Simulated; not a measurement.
# Grüneisen parameters and expansion of C (Diamond, Fd-3m), part 2 of 4

Aim: how the vibrations of C (Diamond) shift with volume, and the expansion that follows.

Measurements to reproduce:
- volume expansion coefficient 3.5 1e-6/K and bulk modulus 442 GPa near room temperature (given in “High-Throughput Prediction of Finite-Temperature Properties using the Quasi-Harmonic Approximation”, 2016, arXiv:1603.06924)

DFT LDA, scalar-relativistic, plane waves, PAW.

So far. Step 2 (A first coarse run): The start is under -13 GPa at this level and looks like an insulator or semiconductor on this mesh. Step 5 (Tight relaxation): The residual pressure is -0.0062 GPa, small enough for phonons.

### Step 6. Lattice dynamics at this volume, V/V0 1

The same q-mesh and k-mesh are kept at every volume, so that much of their error can cancel in the differences.

File input.yaml:

```yaml
crystal:
  lattice:
    - [0.0, 1.765868803, 1.765868803]
    - [1.765868803, 0.0, 1.765868803]
    - [1.765868803, 1.765868803, 0.0]
  atoms:
    - { symbol: C, position: [0.0, 0.0, 0.0] }
    - { symbol: C, position: [0.25, 0.25, 0.25] }
kpoints:
  mp_grid: { grid: [12, 12, 12] }
hamiltonian:
  xc: lda
scf:
  occupations: { method: fixed }
  lower_state_search: "off"
output:
  eigenvalues: true
phonons:
  method: dfpt
  dielectric: true
  rigid_motions: translations
  qmesh: [6, 6, 6]
  temperatures: { t_max: 1000, t_step: 50 }
  qpath:
    path:
      - [[0.0, 0.0, 0.0], [0.5, 0.0, 0.5], [0.625, 0.25, 0.625]]
      - [[0.375, 0.375, 0.75], [0.0, 0.0, 0.0], [0.5, 0.5, 0.5], [0.5, 0.25, 0.75], [0.5, 0.0, 0.5]]
    npoints: 10
```

On the command line:

```sh
dft run input.yaml --threads 8 --pin off --max-ram 16384MiB --backend cpu --events-out ev --progress --plain --runs-dir out
```

Numbers of over 12 decimals in the logs are rounded to 6 here.

Log:

```text
[...]
Crystal: 2 atoms, lattice volume = 11.013 Å³
Basis set: ecut = 420 eV, 181 PW (Γ), exchange–correlation on 40×40×40 points (8 copies of the dense FFT grid, shifted against one another)
Bands: 8, of which v1, the nominal top of the filled ones, is band 4 counted from 1 (3 counted from 0)
Symmetry: 48 space group operations
k-points: 280 of 1728 (irreducible under 4 space group operations, time reversal used)
[...]
SCF iter   1: F=—  HF=-485.985952 eV  |F-HF|=—  |Δ(HF+E_count)|=         —  Δρ=7.48e-3  dr2=2.29e-3  ethr=1.77e-3  ⟨swp⟩=3.9  Hψ=13297  notcnv=0  defer=460
[...]
SCF iter   7: F=-485.985221 eV  HF=-485.985221 eV  |F-HF|=3.98e-13  |Δ(HF+E_count)|=  1.45e-10  Δρ=8.14e-8  dr2=5.94e-13  ethr=1.25e-12  ⟨swp⟩=6.8  Hψ=11486  notcnv=0
SCF 1 converged in 7 iterations: F = -485.985221 eV  dr2 = 5.94e-13
[...]
NSCF: frozen V_eff on 1 k-points
DFPT response loops at Γ: preconditioner auto → none (the input reference at scf.mixing.eps_inf says where Resta's filter doesn't serve); β = 0.50; Broyden in place of MSR1
── the response to a field inside a basis, on 12×12×12 k-points: an SCF that follows is theirs, and a resumed run solves both again ──
Bands: 5, of which v1, the nominal top of the filled ones, is band 4 counted from 1 (3 counted from 0)
k-points: 182 of 1728 (irreducible under 12 space group operations)
[...]
Eigensolver: Dense (182 Hₖ)
SCF iter   1: F=—  HF=-485.991562 eV  |F-HF|=—  |Δ(HF+E_count)|=         —  Δρ=9.97e-4  dr2=1.55e-5  ethr=1.00e-1
[...]
SCF iter   3: F=-485.991567 eV  HF=-485.991567 eV  |F-HF|=7.32e-9  |Δ(HF+E_count)|=   1.58e-6  Δρ=2.63e-5  dr2=9.89e-9  ethr=4.20e-8
SCF 1 converged in 3 iterations: F = -485.991567 eV  dr2 = 9.89e-9
[...]
SCF converged after 7 iterations
Free energy (F): -485.985221 eV
[...]
Internal energy: -485.985221 eV  (E = F + TS)
E sigma→0 (E₀):  -485.985221 eV
Fermi energy:    13.602935 eV
[...]
--- Band table (eV; the first three rows and the last of 280) ---
[...]
--- Phonons (Γ-DFPT): 1 representative perturbation + reference, on 280 of 1728 k-points (Σ response iterations 3) ---
  k mesh reduced under 4 symmetry operations, with k and −k counted as one. Each operation leaves every solved perturbation unchanged. A smaller set is not considered because the run solves the response to a homogeneous field
  ASR residual: 2.447e-5 → 0.000e0 eV/Å²; symmetrization residual: 4.974e-14 eV/Å²
  ASR residual per site (eV/Å²): 2.45e-5 2.45e-5
  Γ frequencies (cm⁻¹): 0.00 0.00 0.00 1323.42 1323.42 1323.42
  ε∞ (high-frequency dielectric tensor):
        5.765453    -0.000000    -0.000000
       -0.000000     5.765453     0.000000
       -0.000000     0.000000     5.765453
  ε⁰ (static dielectric tensor: ions relaxed, cell fixed):
        5.765453    -0.000000    -0.000000
       -0.000000     5.765453     0.000000
       -0.000000     0.000000     5.765453
  ε⁰ − ε∞ (ionic part):
        0.000000     0.000000    -0.000000
        0.000000     0.000000    -0.000000
       -0.000000    -0.000000     0.000000
  softest optical mode at Γ: 1323.42 cm⁻¹; the repairs (sum rule, projections) moved no ω² at Γ by more than (0.74 cm⁻¹)²
  Born effective charges Z* (e; rows j = field, columns β = displacement):
    site 0:
         0.00000    0.00000    0.00000
        -0.00000    0.00000    0.00000
         0.00000   -0.00000    0.00000
    site 1:
         0.00000   -0.00000   -0.00000
         0.00000    0.00000   -0.00000
        -0.00000    0.00000    0.00000
  Z* charge neutrality: 5.030e-4 e pre-enforcement
  solved inside a basis spanned on kpoints, on 12×12×12 k-points, its susceptibility summed on 18×18×18: ε∞ is read to err by 1.5e-2, Z* by 4.4e-3 e (field_mesh: kpoints solves on kpoints)
  optical modes at Γ without the LO–TO term, one row a degenerate level:
      ω (cm⁻¹)  modes    IR ((D/Å)²/amu)
       1323.42      3             0.0000
  optical modes at Γ + LO–TO along q̂ = [1.0000, 0.0000, 0.0000]:
      ω (cm⁻¹)  modes    IR ((D/Å)²/amu)
       1323.42      3             0.0000
  optical modes at Γ + LO–TO along q̂ = [0.0000, 1.0000, 0.0000]:
      ω (cm⁻¹)  modes    IR ((D/Å)²/amu)
       1323.42      3             0.0000
  optical modes at Γ + LO–TO along q̂ = [0.0000, 0.0000, 1.0000]:
      ω (cm⁻¹)  modes    IR ((D/Å)²/amu)
       1323.42      3             0.0000
--- Phonons (arbitrary-q DFPT): 16 irreducible q on the 6×6×6 mesh ---
  q = [0.0000, 0.0000, 0.0000] (star 1, of the zone-centre solve; hermiticity 7.35e-16, symmetrization 7.35e-16): 0.00 0.00 0.00 1323.42 1323.42 1323.42
  q = [0.0000, 0.0000, 0.1667] (star 8, 1 solved perturbation on 936 of 1728 k-point pairs; hermiticity 1.94e-9, symmetrization 4.00e-15): 300.48 300.48 490.94 1295.07 1295.07 1332.71
[...]
q = [0.0000, 0.1667, 0.1667] (star 6, 2 solved perturbations in 804 linear systems a pass and spin channel, the states on 510 of 1728 k-point pairs; hermiticity 3.03e-9, symmetrization 3.81e-13): 380.96 380.96 530.44 1276.71 1276.71 1339.07
[...]
q = [0.1667, 0.3333, -0.5000] (star 24, 3 solved perturbations on 936 of 1728 k-point pairs; hermiticity 3.65e-9, symmetrization 1.09e-15): 705.99 781.02 915.26 1156.77 1223.72 1260.15
[...]
sum rule: each row above includes the acoustic sum rule's correction from the zone centre's row sums; it moved no ω² by more than (0.74 cm⁻¹)²
  mesh force constants: q→R imaginary residual 2.58e-19; ASR residual 2.447e-5 → 0.000e0 eV/Å²; symmetrization residual 2.132e-14 eV/Å²
  interpolated dispersion: 62 rows × 6 modes
  density of states and harmonic sums: on the 30×30×30 q-mesh, interpolated from the force constants of a 6×6×6 supercell (no non-analytic term)
  largest difference from the sums on the solved wave vectors: F 2.06e-3 eV, S 3.25e-6 and C_V 1.19e-6 eV/K
  zero-point energy: 0.367473 eV/cell   skipped modes (ω ≤ 0): 3   left out of the sums: 1.85e-5 of the cell's modes: C_V's classical limit lies that fraction below 3 k_B per atom; for a crystal, a wire or a layer, F and S can be off by more, and a phonons.interpolated_qmesh denser along its periods is the remedy for the sampling
```

Run time: 26 s. Hardware: 8 threads of Arm Neoverse V2, shared host; peak memory 0.75 GiB.

This step gave:

```
Γ frequencies                            : 0, 0, 0, 1323, 1323, 1323 cm⁻¹ (negative: imaginary)
lowest frequency on the path             : 0 cm⁻¹
zero-point energy                        : 0.3675 eV/cell
point group                              : m-3m
highest frequency                        : 1343 cm⁻¹
Debye temperature from the second moment : 1904 K
```

No LO-TO term. Phonon branches along the path, in cm⁻¹:

```csv
point,branch 1,branch 2,branch 3,branch 4,branch 5,branch 6
Γ,0,0,0,1323,1323,1323
halfway,538,538,761,1226,1226,1343
X,788,788,1097,1097,1220,1220
halfway,780,852,1076,1102,1178,1233
U,752,988,1028,1074,1118,1254
jump to K,752,988,1028,1074,1118,1254
halfway,510,607,746,1233,1269,1300
Γ,0,0,0,1323,1323,1323
halfway,412,412,706,1270,1270,1332
L,551,551,1076,1231,1231,1266
halfway,690,787,1049,1138,1200,1238
W,926,926,1014,1014,1186,1186
halfway,842,842,1074,1074,1199,1199
X,788,788,1097,1097,1220,1220
```

The phonon branches as a text plot (rows in cm⁻¹):

```
   1315 |***********            ****************
   1259 |   ***     *  *************       *************
   1203 |      **    ***     ***                 ****************
   1147 |        ****   *  ****                      **
   1091 |         **********                     ****  **     ***
   1035 |               ***                     *    *********
    979 |        *       ***                   *         *
    924 |               *   ***               *         * **
    868 |       *      *                               * *  **
    812 |            **      ***             *        * *     ***
    756 |      *  ***  ****     *                      *
    700 |        *         **  *            *        **
    644 |    ** *            **  *                  **
    588 |                      **          *      ***
    532 |      *                * **           ****
    476 |   *                    *           **
    420 |    **                  *        * *
    364 |   *                     ***      *
    308 |  *                      **     *
    252 |  *                        *     *
    196 |                            *   *
    140 | *                          *  *
     84 |                               *
     28 |*                            **
         Γ           X  U|K            Γ         L        W     X
```

Tetrahedra on 30 30 30, mean over bins of 20 cm⁻¹. The phonon density of states by wavenumber; read off at these points:

```csv
wavenumber (cm⁻¹),phonon density of states (1/cm⁻¹/cell)
10,0
70,2.0e-5
130,8.0e-5
210,2.3e-4
270,4.0e-4
330,6.4e-4
390,0.001
450,0.00154
530,0.00297
590,0.00454
650,0.00501
710,0.00555
770,0.00611
830,0.00451
910,0.00404
970,0.0043
1030,0.00706
1090,0.00437
1150,0.00911
1230,0.0198
1250,0.0257
1290,0.00835
1350,2.4e-4
```

Harmonic. Thermo, by row:

```csv
T (K),F_vib (meV/atom),S (J/mol-atom/K),C_V (J/mol-atom/K)
0,183.7,0,0
50,183.7,0.007,0.023
100,183.7,0.069,0.24
150,183.6,0.285,0.975
200,183.4,0.735,2.313
250,182.8,1.437,4.102
300,181.9,2.362,6.119
350,180.3,3.459,8.161
400,178.2,4.676,10.09
450,175.5,5.967,11.84
500,172.1,7.296,13.38
550,167.9,8.636,14.72
600,163.1,9.967,15.88
650,157.6,11.28,16.88
700,151.4,12.56,17.74
750,144.6,13.81,18.48
800,137.1,15.03,19.12
850,129,16.2,19.68
900,120.3,17.34,20.16
950,111.1,18.44,20.59
1000,101.2,19.51,20.96
```

Phonopy on the run's constants, 21x21x21 mesh, Gaussian sigma 10.0 cm⁻¹. Table of modes, C by wavenumber; read off at these points:

```csv
wavenumber (cm⁻¹),"modes, C (1/cm⁻¹/cell)"
0.0,1.0e-5
25.0,0
50.0,0
75.0,2.3e-5
100.0,6.5e-5
125.0,4.3e-5
150.0,1.2e-4
175.0,2.6e-4
200.0,7.7e-5
225.0,2.8e-4
250.0,4.3e-4
275.0,3.6e-4
300.0,4.7e-4
325.0,6.9e-4
350.0,8.5e-4
375.0,7.0e-4
400.0,0.00128
425.0,0.00118
450.0,0.00156
475.0,0.00220
500.0,0.00194
525.0,0.00301
550.0,0.00380
575.0,0.00450
600.0,0.00464
625.0,0.00488
650.0,0.00477
675.0,0.00549
700.0,0.00529
725.0,0.00571
750.0,0.00596
758.1,0.00656
775.0,0.00571
800.0,0.00574
825.0,0.00431
850.0,0.00457
875.0,0.00389
900.0,0.00411
925.0,0.00392
950.0,0.00451
975.0,0.00448
1000.0,0.00549
1025.0,0.00700
1050.0,0.00568
1075.0,0.00407
1100.0,0.00466
1125.0,0.00574
1150.0,0.00927
1175.0,0.0131
1200.0,0.0131
1225.0,0.0179
1243.6,0.0238
1250.0,0.0234
1275.0,0.0124
1300.0,0.00772
1325.0,0.00742
1350.0,0.00122
1375.0,2.5e-6
```

The Born charge (rows field, columns displacement) vanishes on all sites.

ε∞:

```
5.77 0.00 0.00
0.00 5.77 0.00
0.00 0.00 5.77
```

No LO-TO term. Modes at Γ:

```csv
mode,frequency (cm⁻¹),symmetry
1,0.0,T1u
2,0.0,T1u
3,0.0,T1u
4,1323.4,T2g
5,1323.4,T2g
6,1323.4,T2g
```

Displacements in mode 4 (1323.4 cm⁻¹), the largest set to 1:
```
C1   0.00  0.59  1.00
C2   0.00 -0.59 -1.00
```

No mode is imaginary beyond numerical noise at the solved wavevectors.

### Step 7. Single point at a scaled cell, V/V0 1.015

Symmetry fixes every atom, so a single point at the scaled cell gives the energy and pressure of this member.

input.yaml, the sections that differ from step 6:

```yaml
crystal:
  lattice:
    - [0.0, 1.7746543645, 1.7746543645]
    - [1.7746543645, 0.0, 1.7746543645]
    - [1.7746543645, 1.7746543645, 0.0]
  atoms:
    - { symbol: C, position: [0.0, 0.0, 0.0] }
    - { symbol: C, position: [0.25, 0.25, 0.25] }
output:
  forces: true
  stress: true
  eigenvalues: true
# kpoints, hamiltonian, scf: as in step 6
# phonons: removed
```

Log:

```text
[...]
Crystal: 2 atoms, lattice volume = 11.178 Å³
Basis set: ecut = 420 eV, 229 PW (Γ)
Bands: 8, of which v1, the nominal top of the filled ones, is band 4 counted from 1 (3 counted from 0)
Symmetry: 48 space group operations
[...]
k-points: 72 of 1728
[...]
SCF iter   1: F=—  HF=-485.982351 eV  |F-HF|=—  |Δ(HF+E_count)|=         —  Δρ=7.28e-3  dr2=2.11e-3  ethr=1.77e-3  ⟨swp⟩=3.9  Hψ=3421  notcnv=0  defer=113
[...]
SCF iter   6: F=-485.981677 eV  HF=-485.981677 eV  |F-HF|=1.14e-13  |Δ(HF+E_count)|=   1.25e-9  Δρ=5.39e-7  dr2=5.79e-12  ethr=3.55e-11  ⟨swp⟩=2.7  Hψ=2635  notcnv=0
SCF 1 converged in 6 iterations: F = -485.981677 eV  dr2 = 5.79e-12
[...]
SCF converged after 6 iterations
Free energy (F): -485.981677 eV
[...]
Internal energy: -485.981677 eV  (E = F + TS)
E sigma→0 (E₀):  -485.981677 eV
Fermi energy:    13.326883 eV
[...]
--- Stress (GPa, compression-positive) ---
       -6.780832       0.000000       0.000000
       -0.000000      -6.780832      -0.000000
        0.000000       0.000000      -6.780832
  P = ⅓ Tr σ = -6.7808 GPa (-67.808 kbar)
--- Band table (eV; the first three rows and the last of 72) ---
[...]
```

Elapsed: 0.75 s, on 8 threads; peak memory 0.23 GiB; 1.3 s of CPU time.

Numbers from this step:

```yaml
pressure: -6.781 GPa
gap_on_the_k_mesh: 4.164 eV
volume_per_atom: 5.589 Å³/atom
```

At this level the gap is 4.16 eV on the k-mesh of the self-consistent run, which can miss the band edges.

### Step 8. Lattice dynamics at this volume, V/V0 1.015

The same q-mesh and k-mesh are kept at every volume, so that much of their error can cancel in the differences.

input.yaml, the sections that differ from step 7:

```yaml
output:
  eigenvalues: true
phonons:
  method: dfpt
  dielectric: true
  rigid_motions: translations
  qmesh: [6, 6, 6]
  temperatures: { t_max: 1000, t_step: 50 }
  qpath:
    path:
      - [[0.0, 0.0, 0.0], [0.5, 0.0, 0.5], [0.625, 0.25, 0.625]]
      - [[0.375, 0.375, 0.75], [0.0, 0.0, 0.0], [0.5, 0.5, 0.5], [0.5, 0.25, 0.75], [0.5, 0.0, 0.5]]
    npoints: 10
# crystal, kpoints, hamiltonian, scf: as in step 7
```

Log:

```text
[...]
Crystal: 2 atoms, lattice volume = 11.178 Å³
Basis set: ecut = 420 eV, 229 PW (Γ), exchange–correlation on 40×40×40 points (8 copies of the dense FFT grid, shifted against one another)
Bands: 8, of which v1, the nominal top of the filled ones, is band 4 counted from 1 (3 counted from 0)
Symmetry: 48 space group operations
k-points: 280 of 1728 (irreducible under 4 space group operations, time reversal used)
[...]
ω (cm⁻¹)  modes    IR ((D/Å)²/amu)
       1303.50      3             0.0000
  optical modes at Γ + LO–TO along q̂ = [0.0000, 1.0000, 0.0000]:
      ω (cm⁻¹)  modes    IR ((D/Å)²/amu)
       1303.50      3             0.0000
  optical modes at Γ + LO–TO along q̂ = [0.0000, 0.0000, 1.0000]:
      ω (cm⁻¹)  modes    IR ((D/Å)²/amu)
       1303.50      3             0.0000
--- Phonons (arbitrary-q DFPT): 16 irreducible q on the 6×6×6 mesh ---
[...]
interpolated dispersion: 62 rows × 6 modes
[...]
[key lines of the parts left out:]
SCF converged after 6 iterations
Free energy (F): -485.981678 eV
Fermi energy:    13.326883 eV
```

It took 28 s on 8 threads; peak memory 0.74 GiB; 3 min of CPU time.

No LO-TO term. Phonon branches along the path, in cm⁻¹:

```csv
point,branch 1,branch 2,branch 3,branch 4,branch 5,branch 6
Γ,0,0,0,1304,1304,1304
halfway,532,532,751,1206,1206,1324
X,786,786,1073,1073,1203,1203
halfway,777,847,1054,1078,1161,1214
U,750,978,1010,1060,1094,1233
jump to K,750,978,1010,1060,1094,1233
halfway,507,599,734,1212,1249,1282
Γ,0,0,0,1304,1304,1304
halfway,410,410,693,1250,1250,1314
L,549,549,1053,1209,1209,1255
halfway,686,779,1028,1122,1184,1215
W,918,918,998,998,1164,1164
halfway,838,838,1053,1053,1180,1180
X,786,786,1073,1073,1203,1203
```

The phonon branches as a text plot (rows in cm⁻¹):

```
   1296 |***********            ****************
   1241 |   ***     *  *************       ************
   1186 |      **    ***     ****               *****************
   1131 |        ****   *  ****                      ** **
   1076 |         **********                     **    **     ***
   1021 |               ***                     *  ***********
    965 |        *       ***                   *         *
    910 |               *   *                 *         * **
    855 |       *      *     **                        * *  **
    800 |            ***     ***             *        * *     ***
    745 |      *  ***   ****    *                      *
    690 |        *          *  *            *        **
    634 |    ** *            **  *                  **
    579 |                      **          *      ***
    524 |      *                * **          ****
    469 |   ***                  *           *
    414 |                        *        * *
    359 |   *                     ***      *
    303 |  *                      **     *
    248 |  *                        *     *
    193 |                            *   *
    138 | *                          *  *
     83 |                               *
     28 |*                            **
         Γ           X  U|K            Γ         L        W     X
```

No mode is imaginary beyond numerical noise at the solved wavevectors. The highest zone-centre mode (no LO–TO term) moved by -1.5 % for a volume change of +1.5 %.

### Step 9. A cell at another volume, V/V0 0.985

Symmetry fixes every atom, so a single point at the scaled cell gives the energy and pressure of this member.

input.yaml, the sections that differ from step 8:

```yaml
crystal:
  lattice:
    - [0.0, 1.7569949407, 1.7569949407]
    - [1.7569949407, 0.0, 1.7569949407]
    - [1.7569949407, 1.7569949407, 0.0]
  atoms:
    - { symbol: C, position: [0.0, 0.0, 0.0] }
    - { symbol: C, position: [0.25, 0.25, 0.25] }
output:
  forces: true
  stress: true
  eigenvalues: true
# kpoints, hamiltonian, scf: as in step 8
# phonons: removed
```

Log:

```text
[...]
Crystal: 2 atoms, lattice volume = 10.848 Å³
Basis set: ecut = 420 eV, 181 PW (Γ)
Bands: 8, of which v1, the nominal top of the filled ones, is band 4 counted from 1 (3 counted from 0)
Symmetry: 48 space group operations
[...]
k-points: 72 of 1728
[...]
Free energy (F): -485.981592 eV
[...]
Internal energy: -485.981592 eV  (E = F + TS)
E sigma→0 (E₀):  -485.981592 eV
Fermi energy:    13.881257 eV
[...]
--- Stress (GPa, compression-positive) ---
        7.257855      -0.000000       0.000000
        0.000000       7.257855      -0.000000
        0.000000      -0.000000       7.257855
  P = ⅓ Tr σ = 7.2579 GPa (72.579 kbar)
--- Band table (eV; the first three rows and the last of 72) ---
[...]
[key lines of the parts left out:]
SCF converged after 6 iterations
```

Run time: 0.23 s. Hardware: 8 threads; peak memory 0.23 GiB.

The run ends at a pressure of 7.26 GPa.

(Part 2 of 4 ends here.)

[Logs are printed without paths, hosts, clocks, repeated set-up lines and the standing remarks that a program may print on its own settings, such as how far it seeks lower states.]

[Hosts, paths, dates, database ids (printed as entryN), source tags and the programs' standing remarks are cut or masked in the printed files.]

[A step with changed settings may run another functional than the one named; its input shows which.]

[Of the runs on displaced cells, only some may be shown.]
